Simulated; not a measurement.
# Charge state 0 of Y_Zr in ZrO2 (P2_1/c), part 2 of 2

How does the lattice of ZrO2 (P2_1/c) respond to Y_Zr at charge 0, and which states lie at the filling edge? The model is a cell of 96 host atoms with 1 Zr taken out and 1 Y put in.

Plane-wave PAW DFT, r2SCAN; relaxation and single points of a defect supercell.

So far: Set-up; Relaxation, r2SCAN.

## 3. Levels and charges at this geometry

Level of this step: plane-wave PAW DFT, r2SCAN; single point of a neutral defect supercell on the structure relaxed with r2SCAN; PAW set soft_1.

The relaxed structure is kept and the sampling changed to a 2×2×2 shifted mesh. This run also reports how far each state near the gap is spread, and the spin density at the nuclei.

The sampling is now a 2×2×2 shifted mesh.

q0_M1.point/input.yaml reads:

```yaml
crystal:
  checkpoint: "../q0_M1.relax.run"
  host: checkpoint
basis:
  ecutwfc: 500
  xc_grid: 2
hamiltonian:
  xc: r2scan
  pseudopotentials: { kind: paw, paw: { folder: soft_1 } }
kpoints:
  mp_grid: { grid: [2, 2, 2], shift: [0.5, 0.5, 0.5] }
magnetization:
  spin_polarized: true
  initial_magnetization: 1
  spin_locking: { lock_magnetization: hard }
scf:
  occupations: { method: fermi_dirac, width: 0.01 }
  max_iter: 60
output:
  forces: true
  eigenvalues: true
  charged_corrections:
    epsilon: [[5.41, 0.0, 0.17], [0.0, 5.46, 0.0], [0.17, 0.0, 5.06]]
    static_epsilon: [[24.57, 0.0, 1.56], [0.0, 22.75, 0.0], [1.56, 0.0, 17.9]]
    defect_position: [0.638072, 0.521056, 0.60488]
  eigenstates: { localisation: true }
  populations: true
  efg: {}
  band_densities: [{ bands: [v1, v1] }, { bands: [c1, c1] }]
  write_density: true
  write_potential: true
  volumetric_format: npy
checkpoint:
  read: "../q0_M1.relax.run"
  write: "../q0_M1.point.run"
  compress: false
  write_wavefunctions: false
  write_every: 100000
```

Launch:

```console
$ dft run input.yaml --threads 4 --pin off --max-ram 15073MiB --backend cpu --events-out ev --progress --plain --runs-dir out
```

Numbers of over 12 decimals in the logs are rounded to 6 here.

The log of the run:

```text
[...]
crystal.checkpoint: the structure is that of <dir>, a `relax` run, at its step 6: its result, under r2scan at a charge of 0 e; 96 atoms read, 0 with a starting moment; crystal.structure_sha256 for this input is
Y, Zr: output.efg is read without spin–orbit coupling, which moves field gradients at and beside such atoms by some per cent and up to a factor of two; PAW files take it under magnetization.noncollinear and magnetization.spin_orbit
[...]
Crystal: 96 atoms, lattice volume = 1132.759 Å³
Basis set: ecut = 500 eV, 28759 PW (Γ), exchange–correlation on 160×160×160 points (8 copies of the dense FFT grid, shifted against one another)
Bands: 480, of which v1, the nominal top of the filled ones, is band 384 counted from 1 (383 counted from 0)
Symmetry: 1 space group operations
[...]
k-points: 4 of 8 (time reversal used)
[...]
Stability of the state it starts from, as read at its close in the collinear treatment: not read, because the mixer in use, unlike msr1, does not test its closes by its own steps (another_mixer); its run was given moments
Starting moments: Σ|m| = 1 μB on 96 of 96 sites; this step starts from the density that it was given
[...]
SCF iter   9: F=-170486.235904 eV  HF=-170486.235904 eV  |F-HF|=2.76e-9  |Δ(HF+E_count)|=   2.16e-8  Δρ=4.65e-7 (↑4.28e-7 ↓4.65e-7)  dr2=5.52e-9  dr2_τ=1.20e-10  dr2_m=1.28e-10  M=1.000 μB ∫|m|=1.318 μB  ethr=5.95e-12  ⟨swp⟩=7.0  Hψ=19090  notcnv=0
SCF 1 converged in 9 iterations: F = -170486.235904 eV  dr2 = 5.52e-9
[...]
this state was not tested for a lower state beside it, because the mixer in use, unlike msr1, does not test its closes by its own steps (another_mixer; see scf.mixing.algorithm and scf.lower_state_search)
SCF converged after 9 iterations
Magnetization: 1.0000 μB (384.0000 up, 383.0000 down)
Absolute magnetization: 1.3181 μB (∫|ρ↑−ρ↓|, with the PAW one-centre terms)
[...]
Per-site moments (μB) at R_I (Å): [(-0.00415779, 0.849440), (-0.00287878, 0.850524), (-0.000133045, 0.846215), [... 93 left out ...]
Free energy (F): -170486.235904 eV
[...]
Internal energy: -170486.235464 eV  (E = F + TS)
E sigma→0 (E₀):  -170486.235684 eV
Entropy (-TS):   -0.000441 eV (-0.005 meV/atom)
Fermi energy:    9.960184 (↑ 12.094535, ↓ 9.957463) eV
[...]
--- Forces (eV/Å), atoms counted from 1 ---
  atom   1  Zr    -0.00964537    -0.00667544     0.00442184
  atom   2  Zr     0.00107185     0.01569324     0.00620212
  [... 21 atoms left out ...]
  atom  24  O     -0.01204473    -0.01266724    -0.00380282
  [... 33 atoms left out ...]
  atom  58  O     -0.00598899     0.00039609    -0.00582727
  [... 9 atoms left out ...]
  atom  68  O      0.00531389    -0.00110777     0.00961221
  [... 8 atoms left out ...]
  atom  77  O      0.00967462     0.01433480     0.00311500
  [... 9 atoms left out ...]
  atom  87  Zr     0.00660134    -0.01168011    -0.00481712
  atom  88  Y     -0.00170471    -0.00003264    -0.00234388
  [... 1 atom left out ...]
  atom  90  O     -0.00666336    -0.00314265     0.00385176
  atom  91  O      0.00167470    -0.00604233     0.00603198
  [... 1 atom left out ...]
  atom  93  O     -0.00266380    -0.00132636    -0.00410436
  [... 3 atoms left out ...]
  max |Σ_I F_I| component: 1.59e-3 eV/Å
--- PAW observables at the nuclei: V_zz in 10²¹ V/m², potentials from the cell's mean, atoms counted from 1 ---
  atom   1  Zr V_zz =    +5.648216   η = 0.1938   by run symmetry: allowed
            electrostatic potential = -5924.646246 V   contact ρ = 508398.527926 e/Å³   contact ρ_s (e/Å³): all electrons -0.053951, valence -0.060633
  [... 44 lines on atoms farther from the defect left out ...]
  atom  24  O  V_zz =    -2.661821   η = 0.5599   by run symmetry: allowed
[...]
atom  58  O  V_zz =    +0.813417   η = 0.2873   by run symmetry: allowed
[...]
atom  68  O  V_zz =    -2.055389   η = 0.5461   by run symmetry: allowed
[...]
atom  77  O  V_zz =    -2.999984   η = 0.7161   by run symmetry: allowed
[...]
atom  87  Zr V_zz =    +5.361123   η = 0.3373   by run symmetry: allowed
[...]
atom  88  Y  V_zz =    +5.385877   η = 0.0801   by run symmetry: allowed
[...]
atom  90  O  V_zz =    +2.207782   η = 0.5191   by run symmetry: allowed
[...]
atom  91  O  V_zz =    -1.610058   η = 0.3409   by run symmetry: allowed
[...]
atom  93  O  V_zz =    -2.548536   η = 0.3876   by run symmetry: allowed
[...]
--- Band table (eV; the first three rows and the last of 8) ---
[...]
[... further k-points left out ...]
--- Löwdin populations: 96 sites ---
  site symbol       q [e]    m [muB]
     0     Zr     10.4490    -0.0142
     1     Zr     10.4470    -0.0099
  [... 21 atoms left out ...]
    23      O      6.6673     0.0655
  [... 33 atoms left out ...]
    57      O      6.7241     0.0015
  [... 9 atoms left out ...]
    67      O      6.7274     0.0017
  [... 8 atoms left out ...]
    76      O      6.6644     0.1023
  [... 9 atoms left out ...]
    86     Zr     10.4435    -0.0122
    87      Y      9.8822    -0.0086
  [... 1 atom left out ...]
    89      O      6.6590     0.1009
    90      O      6.7383     0.0017
  [... 1 atom left out ...]
    92      O      6.7376     0.0015
  [... 3 atoms left out ...]
  spilling = 0.004114 (of n_electrons = 767.000000)
--- Band densities, each state counted as filled ---
  window                                       electrons  max residual (eV)  cut levels
  bands: [v1, v1]                    1.000000 + 1.000000             9.6e-7           0
  bands: [c1, c1]                    1.000000 + 1.000000             6.9e-5           0
```

Run time: 12 min. Hardware: 4 threads of Arm Neoverse V2, shared host; peak memory 12 GiB; 44 min of CPU time.

Under r2SCAN at a 2×2×2 shifted mesh the largest force component on this structure is 0.02 eV/Å.

From eigenstates.tsv, first k-point; energies on the run's zero. The participation number counts the atoms that a state is spread over, of 96; bands count from 0.

| spin | band | energy (eV) | occupation | participation | largest share on | share |
| --- | --- | --- | --- | --- | --- | --- |
| down | 377 | 9.596 | 1.00 | 38.5 | O77 | 0.08 |
| down | 378 | 9.613 | 1.00 | 43.3 | O77 | 0.05 |
| down | 379 | 9.646 | 1.00 | 32.7 | O90 | 0.07 |
| down | 380 | 9.703 | 1.00 | 47.6 | O24 | 0.06 |
| down | 381 | 9.779 | 1.00 | 31.2 | O90 | 0.06 |
| down | 382 | 9.893 | 1.00 | 20.7 | O71 | 0.07 |
| down | 383 | 10.012 | 0.00 | 19.0 | O77 | 0.08 |
| down | 384 | 14.318 | 0.00 | 59.3 | Zr28 | 0.03 |
| down | 385 | 14.412 | 0.00 | 61.7 | Zr16 | 0.03 |
| down | 386 | 14.516 | 0.00 | 59.3 | Zr1 | 0.03 |
| down | 387 | 14.617 | 0.00 | 51.5 | Zr16 | 0.04 |
| up | 378 | 9.545 | 1.00 | 47.8 | O77 | 0.06 |
| up | 379 | 9.565 | 1.00 | 47.4 | O71 | 0.05 |
| up | 380 | 9.660 | 1.00 | 50.6 | O71 | 0.04 |
| up | 381 | 9.677 | 1.00 | 44.7 | O71 | 0.05 |
| up | 382 | 9.754 | 1.00 | 21.6 | O77 | 0.06 |
| up | 383 | 9.891 | 1.00 | 20.6 | O71 | 0.07 |
| up | 384 | 14.320 | 0.00 | 59.2 | Zr28 | 0.03 |
| up | 385 | 14.413 | 0.00 | 61.6 | Zr16 | 0.03 |
| up | 386 | 14.515 | 0.00 | 59.3 | Zr1 | 0.03 |
| up | 387 | 14.617 | 0.00 | 51.3 | Zr16 | 0.04 |
| up | 388 | 14.638 | 0.00 | 41.7 | Zr28 | 0.05 |

Under r2SCAN at the first k-point of a 2×2×2 shifted mesh, the highest filled state is spin down, spread over 21 of 96 atoms, and the lowest empty one, 0.12 eV above it, is spin down, spread over 19 of 96 atoms.

Löwdin populations of the atoms near the centre, and their excess over far atoms of the same element, which can also hold differences between inequivalent host sites (the log counts sites from 0):

```
atom  distance from the centre (Å)  electrons  excess
 Y88                          0.04      9.882       -
 O90                          2.15      6.659  -0.066
 O24                          2.19      6.667  -0.058
 O68                          2.27      6.727   0.002
 O91                          2.28      6.738   0.013
 O77                          2.28      6.664  -0.061
 O93                          2.33      6.738   0.012
 O58                          2.36      6.724  -0.001
```

The largest moments in the atoms' spheres: O77 0.09, O90 0.09, O48 0.07, O35 0.07, O11 0.07, O78 0.07 μB.

Contact couplings A = (2/3) μ0 ge μB gN μN ρs / (2S h), for each element's most abundant magnetic isotope:

```
atom  isotope  distance from the centre (Å)  contact spin density (e/Å³)  A (MHz)
 O77      17O                          2.28                       0.0985     -8.8
 O90      17O                          2.15                       0.0979     -8.8
 O35      17O                          4.58                       0.0798     -7.2
 O48      17O                          4.51                       0.0794     -7.1
 O11      17O                          3.74                       0.0771     -6.9
 O78      17O                          4.85                       0.0741     -6.7
 O66      17O                          3.96                       0.0684     -6.1
 O89      17O                          3.75                       0.0677     -6.1
 O36      17O                          6.96                       0.0676     -6.1
 O53      17O                          5.01                       0.0644     -5.8
```

Spin density in the ab plane at fractional z = 0.605, through the centre, with atoms of Zr and O and Y within 0.45 Å of it.

Ten even steps from '_' (0.00 e/Å³) to '@' (0.10 e/Å³), each cell a mean:
```
________________________::++::____________________________
________________________==@@--____________________________
__________________________::::..__________________________
__________________________________________________________
__________________________________________________________
__________________________________________________________
______________________________....________________________
______________________________....________________________
__________________________________________________________
__________________________________________________________
__________________________________________________________
__________________________________________________________
________________________::--..____________________________
______________________..++##..____________________________
__________________________....____________________________
__________________________________________________________
__________________________________________________________
__________________________________________________________
__________________________________________________________
______________________________....________________________
__________________________________________________________
__________________________________________________________
__________________________________________________________
__________________________________________________________
```
Columns run along a (10.3 Å), rows up along b (10.5 Å). Atoms in or near the plane, at fractional coordinates: Zr at (0.36, 0.27), Zr at (0.14, 0.02), O at (0.45, 0.41), Zr at (0.36, 0.77), Zr at (0.14, 0.52), O at (0.46, 0.92), Zr at (0.86, 0.27), Zr at (0.64, 0.02), O at (0.96, 0.42), Zr at (0.86, 0.77), Y at (0.64, 0.52), O at (0.96, 0.92).

Electrostatic potential energy in the ab plane at fractional z = 0.605, through the centre, with atoms of Zr and O and Y within 0.45 Å of it. With pseudopotentials it is smooth inside the atoms' cores, unlike the true potential.

Values in eV, 13 rows by 16 columns, each cell a mean:
```
 -1 -13 -26  -5  11  14  10 -14  -2 -12 -25  -6  11  14  11 -12
  5  13  12  13  10   3   2 -10   5  13  12  13  10   3   2 -11
 15  16  16  12  -6 -36 -27   5  16  16  16  12  -6 -36 -28   5
 13  16  15  12  -2 -26 -18   7  13  16  15  12  -2 -28 -21   7
  7   9   6  10  12  10  11  14  10  11   8  11  12   9  11  14
  8 -24 -36 -13  11  15  16  16   9 -19 -33 -11  11  15  16  16
  3 -30 -42 -20  10  15  15   9   6 -28 -41 -19  10  15  15   6
 -4   5  -1   7  12  12   3 -21   3   5  -2   7  12  12   5 -23
 14  16  15  13   2 -17 -11   3  14  16  15  13   4 -16 -12   3
 15  16  16  11 -10 -41 -31   4  15  16  15  12  -7 -39 -33   3
  8  13  13  12   7  -6  -1  11   8  13  13  12   8  -5  -1  11
 10  -4 -13   2  12  14  15  15  10  -3 -14   1  12  14  15  15
  4 -35 -45 -23  10  15  16  15   5 -34 -45 -25   9  15  16  15
```
Columns run along a (10.3 Å; values clipped at the 3rd and 97th percentile), rows up along b (10.5 Å). Atoms in or near the plane, at fractional coordinates: Zr at (0.36, 0.27), Zr at (0.14, 0.02), O at (0.45, 0.41), Zr at (0.36, 0.77), Zr at (0.14, 0.52), O at (0.46, 0.92), Zr at (0.86, 0.27), Zr at (0.64, 0.02), O at (0.96, 0.42), Zr at (0.86, 0.77), Y at (0.64, 0.52), O at (0.96, 0.92).

Valence density in the ab plane at fractional z = 0.605, through the centre, with atoms of Zr and O and Y within 0.45 Å of it. It is the smooth field of the valence electrons, not physical close to the nuclei.

Ten even steps from '_' (0.0 e/Å³) to '@' (5.4 e/Å³), each cell a mean:
```
::..::++**--..__________..----....--++++::____________::--
++..__....____________..==%%%%::____....____________::**@@
--..__________________..--**++..____________________..++##
__________________............__________________..........
________________..==++==..____________________::++++--..__
________________::++##++::____________________--****==..__
________________..::==::..____________________::====::____
....________________________......______________..________
....__________________________..__________________________
____..::::..______________________..::::..________________
____--**##++::__________________..==**++--________________
__..==####**::__________________::++++**==..______________
::..::++++==..__________..::..__..--++++::____________::--
++..__....____________..==##++..____....____________::**@@
--..__________________..==**==..____________________..==**
__________________............__________________..........
________________..==++==..____________________::++++--..__
________________::++##++::____________________--****==..__
________________..--==--..____________________..--==::____
....________________________......________________________
....________________________......________________________
____..::::..______________________..::::..________________
____--**##++..__________________..++####--..______________
__..==####**::__________________::**####++..______________
```
Columns run along a (10.3 Å), rows up along b (10.5 Å). Atoms in or near the plane, at fractional coordinates: Zr at (0.36, 0.27), Zr at (0.14, 0.02), O at (0.45, 0.41), Zr at (0.36, 0.77), Zr at (0.14, 0.52), O at (0.46, 0.92), Zr at (0.86, 0.27), Zr at (0.64, 0.02), O at (0.96, 0.42), Zr at (0.86, 0.77), Y at (0.64, 0.52), O at (0.96, 0.92).

From the caveats of place-levels on the r2SCAN run of this state at a 2×2×2 shifted mesh, each cut to its opening words:

- charge 0 (1 μB): its displacements don't fall off away from the defect: farther atoms stand 0.013 Å off the host's places
- charge 0 (1 μB): flagged: stability check not made

## 4. What came out

```json
{
 "charge": "0",
 "total moment": "1.00 μB, locked in the input",
 "energy gained in the first finished relaxation of this state as set up": "2.87 eV, from the randomly displaced start",
 "largest displacement from the ideal sites": "0.12 Å",
 "neighbours of Y88": "O 2.18, O 2.19, O 2.24, O 2.29, O 2.30, O 2.32, O 2.34 Å",
 "move of Y88 off its site": "0.04 Å",
 "highest filled state at the first k-point": "spin down, spread over 21 of 96 atoms",
 "lowest empty state at the first k-point": "0.12 eV above it, spin down, spread over 19 of 96 atoms",
 "largest moment in an atom's sphere": "0.09 μB on O77; 1 other comes within a tenth of that",
 "largest contact hyperfine coupling": "-8.8 MHz (17O, O77)"
}
```

What this shows: At charge 0 the cell relaxes by 2.87 eV from its start (a figure that depends in part on that start) in its first finished relaxation; after the last one (r2SCAN) atoms stand up to 0.12 Å from the ideal sites; at the first k-point the highest filled state is spread over 21 of 96 atoms and the lowest empty one lies 0.12 eV above it. place-levels (r2SCAN) holds charge 0 at 1 μB, and puts (+1/0) at -0.04 eV (with band filling) and (0/−1) at 0.03 eV above the valence top, with a gap of 4.16 eV. The energy fell by 2.867 eV from the randomly displaced start; against the sites as typed, O68 ends farthest off, by 0.12 Å, once the mean shift is taken out. What this leaves open: r2SCAN makes the gap too small and tends to spread out bound carriers.

[Logs are printed without paths, hosts, clocks, repeated set-up lines and the standing remarks that a program may print on its own settings, such as how far it seeks lower states.]

[Hosts, paths, dates, database ids (printed as entryN), source tags and the programs' standing remarks are cut or masked in the printed files.]

[A defect's name tells the site on which it was built; relaxed atoms can leave that site.]

[For some hosts the program warned that the k-mesh of the response run may be too coarse for force constants and the static dielectric constant; such warnings are not shown here.]
